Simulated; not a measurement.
# From LDA to G0W0: WO3 (P6/mmm), part 2 of 2

How far does one-shot GW move the LDA gap of WO3 (P6/mmm)?

LDA, then G0W0 on it, plane waves, PAW. Known limits of the many-body steps: finite bands, screening cutoff and k mesh; no spin-orbit coupling in G0W0.

So far. Step 2 (Bands along the symmetry lines): Over mesh and path the gap is 0.515 eV, from k = (0.000, 0.000, 0.500) to k = Γ. The least direct gap found is 1.402 eV, at k = Γ. Step 3 (The quasiparticle correction): Over 21 of 28 irreducible mesh points the G0W0 gap is 1.374 eV, from k = (0.000, 0.000, -0.500) to k = Γ. The LDA gap of this run on the mesh is 0.520 eV. The two states that bound the G0W0 gap lie that far apart at the start, so the correction of the gap is 1.374 − 0.520 = +0.854 eV.

## 4. Spin-orbit coupling in LDA

This run has two-component orbitals with spin-orbit coupling.

This step: DFT, LDA with spin-orbit coupling, plane waves, PAW.

The input, input.yaml:

```yaml
crystal:
  lattice:
    - [7.298, 0.0, 0.0]
    - [-3.649, 6.3202533968, 0.0]
    - [0.0, 0.0, 3.899]
  atoms:
    - { symbol: W, position: [0.5, 0.0, 0.0] }
    - { symbol: W, position: [0.5, 0.5, 0.0] }
    - { symbol: W, position: [0.0, 0.5, 0.0] }
    - { symbol: O, position: [0.5, 0.0, 0.5] }
    - { symbol: O, position: [0.5, 0.5, 0.5] }
    - { symbol: O, position: [0.0, 0.5, 0.5] }
    - { symbol: O, position: [0.212, 0.424, 0.0] }
    - { symbol: O, position: [0.788, 0.212, 0.0] }
    - { symbol: O, position: [0.576, 0.788, 0.0] }
    - { symbol: O, position: [0.788, 0.576, 0.0] }
    - { symbol: O, position: [0.212, 0.788, 0.0] }
    - { symbol: O, position: [0.424, 0.212, 0.0] }
kpoints:
  mp_grid: { grid: [6, 6, 6] }
  band_path:
    path:
      - [0.0, 0.0, 0.0]
      - [0.5, 0.0, 0.0]
      - [0.33333333, 0.33333333, 0.0]
      - [0.0, 0.0, 0.5]
      - [0.5, 0.0, 0.5]
      - [0.33333333, 0.33333333, 0.5]
    npoints: 1
hamiltonian:
  xc: lda
scf:
  occupations: { method: fermi_dirac, width: 0.02 }
  n_extra_bands: 16
magnetization:
  noncollinear: true
  spin_orbit: true
output:
  eigenvalues: true
```

On the command line:

```sh
> dft run input.yaml --threads 16 --pin off --max-ram 82944MiB --backend cuda --events-out ev --progress --plain --runs-dir out --devices 1 --max-vram 78GiB
```

Numbers of over 12 decimals in the logs are rounded to 6 here.

The program printed:

```text
[...]
GPUs: using 1 of 1 available (devices: 1).
[...]
non-collinear run that drives no moment, with spin-orbit: no starting moment large enough to seed its density (crystal.atoms[].spin), no starting occupations that ask for one, no magnetisation constraint and no magnetic field, so the semilocal B_xc is pinned to zero
[...]
Crystal: 12 atoms, lattice volume = 179.842 Å³
Basis set: ecut = 420 eV, 3493 PW (Γ)
Bands: 112, of which v1, the nominal top of the filled ones, is band 96 counted from 1 (95 counted from 0)
Symmetry: 24 space group operations + 24 with time reversal
[...]
k-points: 28 of 216
Projection manifold: j_resolved (fully-relativistic pseudo-atomic orbitals)
[...]
SCF iter   1: F=—  HF=-35465.620347 eV  |F-HF|=—  |Δ(HF+E_count)|=         —  Δρ=1.11e-1  dr2=2.19e1  dr2_m=0.00e0 (ungated)  ethr=3.10e-3  |M|=0.00e0 ∫|m|=0.00e0 μB  |m|>n=0.0e0 m-floor=0.0e0 τ_xc=0.0e0  β_m=0.30  ⟨swp⟩=6.0  Hψ=7271  notcnv=0  defer=10
[...]
spin=Noncollinear: Resta preconditioning applied to the charge; magnetization (m_x, m_y, m_z) channels mix plain (no charge-response kernel on spin).
SCF iter   2: F=—  HF=-35461.042628 eV  |F-HF|=—  |Δ(HF+E_count)|=    4.58e0  Δρ=4.21e-2  dr2=2.30e0  dr2_m=0.00e0 (ungated)  ethr=3.10e-3  |M|=0.00e0 ∫|m|=0.00e0 μB  |m|>n=0.0e0 m-floor=0.0e0 τ_xc=0.0e0  β_m=0.36  ⟨swp⟩=2.9  Hψ=2967  notcnv=0  defer=280
[...]
SCF iter   5: F=—  HF=-35460.448675 eV  |F-HF|=—  |Δ(HF+E_count)|=   9.71e-3  Δρ=2.54e-3  dr2=1.77e-2  dr2_m=0.00e0 (ungated)  ethr=7.79e-5  |M|=0.00e0 ∫|m|=0.00e0 μB  |m|>n=0.0e0 m-floor=0.0e0 τ_xc=0.0e0  β_m=0.73  ⟨swp⟩=2.1  Hψ=2649  notcnv=0  defer=270
[...]
SCF 1 converged in 11 iterations: F = -35460.452821 eV  dr2 = 1.26e-8
[...]
SCF converged after 11 iterations
[...]
E_vpaw       = -711.520674  (= ΣTr[D̂ρ^β])
  E_aug_tail   = 0.022508  (compensation charges beyond the density's cutoff)
  E_ewald      = -4885.406227
  E_core_change = 1.751022  (= ΣΔE_core)
  E_smearing   = -0.000000  (= −TS)
  E_closure    = 0.000000  (closes the sum)
  Σ components = -35460.452821   (vs F -35460.452821, Δ=0.00e0)
--- Band table (eV; the first three rows and the last of 28) ---
[...]
```

Run time: 2.1 s. Hardware: 1 × NVIDIA GB200 (shared by 2 runs) with 16 threads of Arm Neoverse V2, shared host; peak memory 1.3 GiB.

Numbers from this step:

```
gap                  : 0.4667 eV
valence top at       : A
conduction bottom at : Γ
least direct gap     : 1.332 eV
```

Over mesh and listed points the gap is 0.467 eV, from k = (0.000, 0.000, 0.500) to k = Γ. The least direct gap found is 1.332 eV, at k = Γ. LDA+SOC against LDA: 0.467 − 0.515 = −0.048 eV, with the same mesh, set of files (read in its fully relativistic form for the spin-orbit run) and cutoff, and both edges at the same k points. The spin-orbit run sees mesh and listed points alone, so its gap is an upper bound: the coupling can move an edge off these points, and the change over the zone, its sign included where it is small, is not known.

## 5. Side by side

Each gap is the least one over the points named; times are wall times on shared hosts, not benchmarks. A G0W0 time includes the run's own self-consistent start. Runs with listed points see these and the mesh alone, so an edge that moves elsewhere is missed. Rows marked * are further runs, not shown as steps, whose inputs differ from the G0W0 step on the same start in the columns given; solver thresholds can differ too. Symmetry makes (0.000, 0.000, 0.500) and (0.000, 0.000, -0.500) one point.

| level | mesh | files, cutoff | bands summed, screening | points | gap (eV) | valence top | conduction bottom | least direct gap (eV) | time |
| --- | --- | --- | --- | --- | --- | --- | --- | --- | --- |
| LDA | 6×6×6 | soft_2 PAW, 420 eV | - | mesh and path | 0.515 | (0.000, 0.000, 0.500) | Γ | 1.402 | 1.6 s |
| LDA+SOC | 6×6×6 | soft_2 PAW, 420 eV | - | mesh and listed points | 0.467 | (0.000, 0.000, 0.500) | Γ | 1.332 | 2.1 s |
| G0W0@LDA* | 6×6×6 | hard PAW, 930 eV | 674, 130 eV | 21 of 28 irreducible mesh points | 1.317 | (0.000, 0.000, -0.500) | Γ | 2.222 | 4 min |
| G0W0@LDA | 6×6×6 | hard PAW, 930 eV | 1311, 210 eV | 21 of 28 irreducible mesh points | 1.374 | (0.000, 0.000, -0.500) | Γ | 2.262 | 15 min |

## 6. Summary of results

| Property | Result |
| --- | --- |
| LDA gap over mesh and path | 0.515 eV, from k = (0.000, 0.000, 0.500) to k = Γ |
| G0W0@LDA gap over 21 of 28 irreducible mesh points | 1.374 eV, from k = (0.000, 0.000, -0.500) to k = Γ |
| LDA+SOC gap over mesh and listed points | 0.467 eV |
| GW settings | 6×6×6 mesh, 1242 empty bands, screening to 210 eV, hard PAW files |
| known limits | finite bands, screening cutoff and k mesh; no spin-orbit coupling in G0W0 |

What this shows: Over 21 of 28 irreducible mesh points the G0W0 gap is 1.374 eV, from k = (0.000, 0.000, -0.500) to k = Γ. The LDA gap of this run on the mesh is 0.520 eV. The two states that bound the G0W0 gap lie that far apart at the start, so the correction of the gap is 1.374 − 0.520 = +0.854 eV. The valence state moves by 5.679 − 5.958 = −0.279 eV and the conduction state by 7.053 − 6.478 = +0.575 eV, on the run's own scale; with 674 bands the edge states move by −0.038 and +0.758 eV, so the split between the edges depends on the bands and cutoff. Both edges that LDA shows over mesh and path lie at k points where levels were corrected. Levels at other points were not corrected, so a lower G0W0 gap elsewhere in the zone is not ruled out. From 674 bands and 130 eV to 1311 bands and 210 eV the gap moves by 1.374 − 1.317 = +0.057 eV; bands and screening cutoff rise together, so their parts are not told apart. Two runs can't test a law of convergence, so the limit is not known. LDA+SOC against LDA: 0.467 − 0.515 = −0.048 eV, with the same mesh, set of files (read in its fully relativistic form for the spin-orbit run) and cutoff, and both edges at the same k points. The spin-orbit run sees mesh and listed points alone, so its gap is an upper bound: the coupling can move an edge off these points, and the change over the zone, its sign included where it is small, is not known. What spin-orbit coupling does to the G0W0 levels was not computed, so no sum with the G0W0 gap is formed. For the G0W0 step: the program's warnings for this run: metallic iterate. For the further run with 674 bands on the 6×6×6 mesh, the program warns: metallic iterate. The G0W0 runs are scalar-relativistic. No pair of G0W0 runs that differ in the mesh alone is shown (6×6×6 is a supercell whose nearest images lie 23 Å apart), so the error from the mesh is not known here. G0W0 is shown with one set of atomic data (hard PAW), so the error from the files is not known here.

[Paths, hosts, dates, memory and timing lines, banners, echoed tables and standing remarks are left out of the program output.]

[Logs are printed without paths, hosts, clocks, repeated set-up lines and the standing remarks that a program may print on its own settings, such as how far it seeks lower states.]

[Runs of the session that timed out or met a known fault of the program may be left out.]

[Cells called generated may have been cut or substituted from an entry of the Crystallography Open Database or the Materials Project.]

[Hosts, paths, dates, database ids (printed as entryN), source tags and the programs' standing remarks are cut or masked in the printed files.]

[Where an RPA ε∞ is given, it is that of the G0W0 mesh and is not shown converged in it. Names of k-points follow the symmetry that the program found, which can be lower than the space group named. Band edges on a path are those of the sampled points; other points can move an edge, and change direct to indirect where valleys lie close.]

[Hybrid gaps are those of their k-mesh and are not shown converged in it.]
